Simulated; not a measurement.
# VSeS (model structure): convergence and level of theory in optics, part 2 of 2

Settings are changed, step by step, from a base run on VSeS (model structure). The cell was made here by substitution or stacking, whether or not such a phase is known.

DFT, PBE, plane-wave PAW, default files, scalar-relativistic, independent-particle optical response without local fields.

So far. Step 4 (Functional LDA): The strongest peak goes from 3.92 to 3.77 eV, at about the same cost.

## Step 7: Uniaxial strain, x -2.0 %

How does the response follow a deformation of the cell?

File input.yaml:

```yaml
crystal:
  lattice:
    - [3.2107686648, 0.0, 0.0]
    - [-1.6053843324, 2.8373543157, 0.0]
    - [0.0, 0.0, 29.9715798505]
  atoms:
    - { symbol: Se, position: [0.6666666667, 0.3333333333, 0.3713372909] }
    - { symbol: V, position: [0.0, 0.0, 0.3166084129], spin: 2.0 }
    - { symbol: S, position: [0.3333333333, 0.6666666667, 0.2702089139] }
  periodic: [true, true, false]
magnetization:
  spin_polarized: true
kpoints:
  mp_grid: { grid: [12, 12, 1] }
scf:
  occupations: { method: fermi_dirac, width: 0.05 }
hamiltonian:
  xc: pbe
  pseudopotentials: { kind: paw }
output:
  optics:
    e_range: [0, 10]
    de: 0.05
    sigma: 0.1
    drude_damping: 0.03
    nscf_kmesh: { grid: [22, 22, 1] }
    bands: { spectra_wanted_up_to: 10 }
```

Run with:

```console
> dft run input.yaml --threads 4 --pin off --max-ram 8192MiB --backend cpu --events-out ev --progress --plain --runs-dir out
```

Numbers of over 12 decimals in the logs are rounded to 6 here.

Log:

```text
[...]
Crystal: 3 atoms, lattice volume = 273.044 Å³
Basis set: ecut = 420 eV, 5425 PW (Γ)
Bands: 23, of which v1, the nominal top of the filled ones, is band 18 counted from 1 (17 counted from 0)
[...]
k-points: 43 of 144 (time reversal used)
[...]
SCF 1 converged in 14 iterations: F = -9285.898272 eV  dr2 = 6.77e-13
[...]
SCF converged after 14 iterations
Magnetization: 0.6261 μB (17.8131 up, 17.1869 down)
[...]
Free energy (F): -9285.898272 eV
[...]
Fermi energy:    -5.179028 eV
[...]
(head of the table of spectra)
# intraband_term = drude
# n_periodic_directions = 2
[...]
# eps1_interband_at_0_completed(xx yy zz) = 11.223074 11.218379 2.716432
# k_sum = mesh_cells
# eps2_relative_error = 0.0005
# drude_weight_relative_error = 0.0013
# eps1_interband_at_0_relative_error = 0.0037
# f_sum_interband_n_eff(xx yy zz) = 16.851793 16.874544 17.379958
# f_sum_interband_n_eff_momentum_only(xx yy zz) = 15.893783 15.930898 16.452503
# fermi_ev = -5.179095
# fermi_mp_grid = 22 22 1
# fermi_mp_shift = 0 0 0
# occupation_method = fermi_dirac
# smearing_width_ev = 5e-2
# drude_damping_ev = 3e-2
[...]
# drude_plasma_energy_ev(xx yy zz) = 1.647035 1.591523 0.000000
# f_sum_intraband_n_eff(xx yy zz) = 0.537184 0.501584 0.000000
# f_sum_n_eff(xx yy zz) = 17.388977 17.376127 17.379958 of n_electrons = 35.000000
```

Run time: 5.5 min. Hardware: 4 threads of AMD EPYC 7R43, shared host; peak memory 4.2 GiB; 21 min of CPU time.

Read-outs, printed or worked out from the files:

- magnetization: 0.6261 μB
- absolute magnetization: 0.7972 μB
- site moments: -0.04193, 0.5515, -0.005316 μB
- strongest absorbance peak: 3.991 eV
- peak absorbance: 15.55 %
- bands summed: 49
- spectra valid up to: 14.43 eV
- program's estimate of the k-sum error in Im epsilon: 0.05 %
- electrons in the f-sum: 17.39

The atoms keep their fractional positions in the strained cell; they aren't relaxed.

The strongest peak goes from 3.92 to 3.99 eV, at 2.1 times the base run's time.

## Step 8: Functional r2SCAN

Against step 3, at the same geometry, the functional and the cutoff change.

One rung up from the GGA: a meta-GGA.

This step: DFT, r2SCAN, plane-wave PAW, default files, scalar-relativistic, independent-particle optical response without local fields.

input.yaml, as its differences from that of step 7:

```diff
@@ -2,4 +2,4 @@
   lattice:
-    - [3.2107686648, 0.0, 0.0]
-    - [-1.6053843324, 2.8373543157, 0.0]
+    - [3.2762945559, 0.0, 0.0]
+    - [-1.6381472779, 2.8373543157, 0.0]
     - [0.0, 0.0, 29.9715798505]
@@ -17,3 +17,3 @@
 hamiltonian:
-  xc: pbe
+  xc: r2scan
   pseudopotentials: { kind: paw }
@@ -25,3 +25,3 @@
     drude_damping: 0.03
-    nscf_kmesh: { grid: [22, 22, 1] }
+    nscf_kmesh: { grid: [24, 24, 1] }
     bands: { spectra_wanted_up_to: 10 }
```

Total energies of two functionals don't compare. The cutoff isn't typed and follows the default for these files.

Log:

```text
[...]
Crystal: 3 atoms, lattice volume = 278.616 Å³
Basis set: ecut = 500 eV, 6967 PW (Γ), exchange–correlation on 96×96×900 points (64 copies of the dense FFT grid, shifted against one another)
Bands: 23, of which v1, the nominal top of the filled ones, is band 18 counted from 1 (17 counted from 0)
[...]
k-points: 19 of 144 (time reversal used)
[...]
SCF 1 converged in 22 iterations: F = -9303.728095 eV  dr2 = 2.62e-13
[...]
SCF converged after 22 iterations
Magnetization: 1.0311 μB (18.0155 up, 16.9845 down)
[...]
Free energy (F): -9303.728095 eV
[...]
Fermi energy:    -5.306853 eV
[...]
(head of the table of spectra)
# intraband_term = drude
# n_periodic_directions = 2
[...]
# eps1_interband_at_0_completed(xx yy zz) = 17.424728 17.424728 2.532069
# k_sum = mesh_cells
# eps2_relative_error = 0.0007
# drude_weight_relative_error = 0.0047
# eps1_interband_at_0_relative_error = 0.0037
# f_sum_interband_n_eff(xx yy zz) = 17.912871 17.912871 18.128977
# f_sum_interband_n_eff_momentum_only(xx yy zz) = 15.423204 15.423204 15.540078
# fermi_ev = -5.298285
# fermi_mp_grid = 24 24 1
# fermi_mp_shift = 0 0 0
# occupation_method = fermi_dirac
# smearing_width_ev = 5e-2
# drude_damping_ev = 3e-2
[...]
# drude_plasma_energy_ev(xx yy zz) = 0.887497 0.887497 0.000000
# f_sum_intraband_n_eff(xx yy zz) = 0.159157 0.159157 0.000000
# f_sum_n_eff(xx yy zz) = 18.072028 18.072028 18.128977 of n_electrons = 35.000000
```

It took 5 min on 4 threads; peak memory 3.6 GiB; 19 min of CPU time.

Read-outs, printed or worked out from the files:

* magnetization: 1.031 μB
* absolute magnetization: 1.656 μB
* site moments: -0.1480, 1.092, -0.07027 μB
* strongest absorbance peak: 1.507 eV
* peak absorbance: 16.92 %
* spectra valid up to: 14.40 eV
* program's estimate of the k-sum error in Im epsilon: 0.07 %
* electrons in the f-sum: 18.07

The absorbance of the free sheet has structure finer than the step of the table below, so its rows give means over 0.25 eV, whole bins alone (the curve runs from 0.3 to 10 eV). Peaks (eV: height): base run 1.200: 12.4, 3.900: 15.6, 8.200: 10.4, 9.500: 13.8; functional r2SCAN 1.500: 16.9, 4.400: 14.1, 8.050: 5.96.

The runs together. Table of absorbance of the free sheet by photon energy; means over each step:

```
photon energy (eV)  base run (%)  functional r2SCAN (%)
              0.50          3.34                   2.85
              0.75          7.73                   3.45
              1.00          11.4                   5.93
              1.25          11.4                   8.83
              1.50          7.01                   15.2
              1.75          5.32                   10.5
              2.00          6.01                   8.15
              2.25          6.38                   5.90
              2.50          7.84                   5.97
              2.75          8.06                   6.18
              3.00          7.52                   6.24
              3.25          8.38                   8.29
              3.50          9.24                   7.76
              3.75          13.6                   10.0
              4.00          14.3                   12.7
              4.25          12.1                   12.8
              4.50          12.6                   13.2
              4.75          12.1                   12.7
              5.00          11.8                   11.7
              5.25          9.30                   11.0
              5.50          8.79                   10.8
              5.75          6.36                   9.75
              6.00          4.56                   6.48
              6.25          4.80                   5.61
              6.50          5.66                   4.47
              6.75          4.38                   4.33
              7.00          4.18                   4.79
              7.25          4.29                   4.03
              7.50          4.41                   3.43
              7.75          6.12                   4.33
              8.00          7.29                   5.60
              8.25          9.50                   4.93
              8.50          8.83                   4.80
              8.75          11.1                   7.27
              9.00          11.4                   8.60
              9.25          12.2                   9.98
              9.50          13.3                   11.9
              9.75          12.3                   11.6
```

The strongest peak, at 3.92 eV before, now lies at 1.51 eV, at 1.9 times the base run's time.

## Step 9: Summary of results

| Property | Result |
| --- | --- |
| strongest absorbance peak | 3.92 eV |
| peak absorbance | 15.6 % |

**Reading.** In the base run the highest peak of the absorbance, the carriers’ rise at the lowest energies apart, is 15.6 % of normally incident light, at 3.92 eV (E ∥ x, up to 10 eV). The carriers' damping of 0.03 eV is typed, not computed; it shapes the response at the lowest energies. The magnetic state comes from one start and need not be the lowest. In the base run the cell is 30.0 Å high, and the in-plane polarisability is (ε − 1) times that height over 4π; a run in another cell uses its own height. The Fermi-Dirac width of 0.05 eV acts as an electron temperature of 580 K in the carriers' term.

[Logs are printed without paths, hosts, clocks, repeated set-up lines and the standing remarks that a program may print on its own settings, such as how far it seeks lower states.]

[Hosts, paths, dates, database ids (printed as entryN), source tags and the programs' standing remarks are cut or masked in the printed files.]
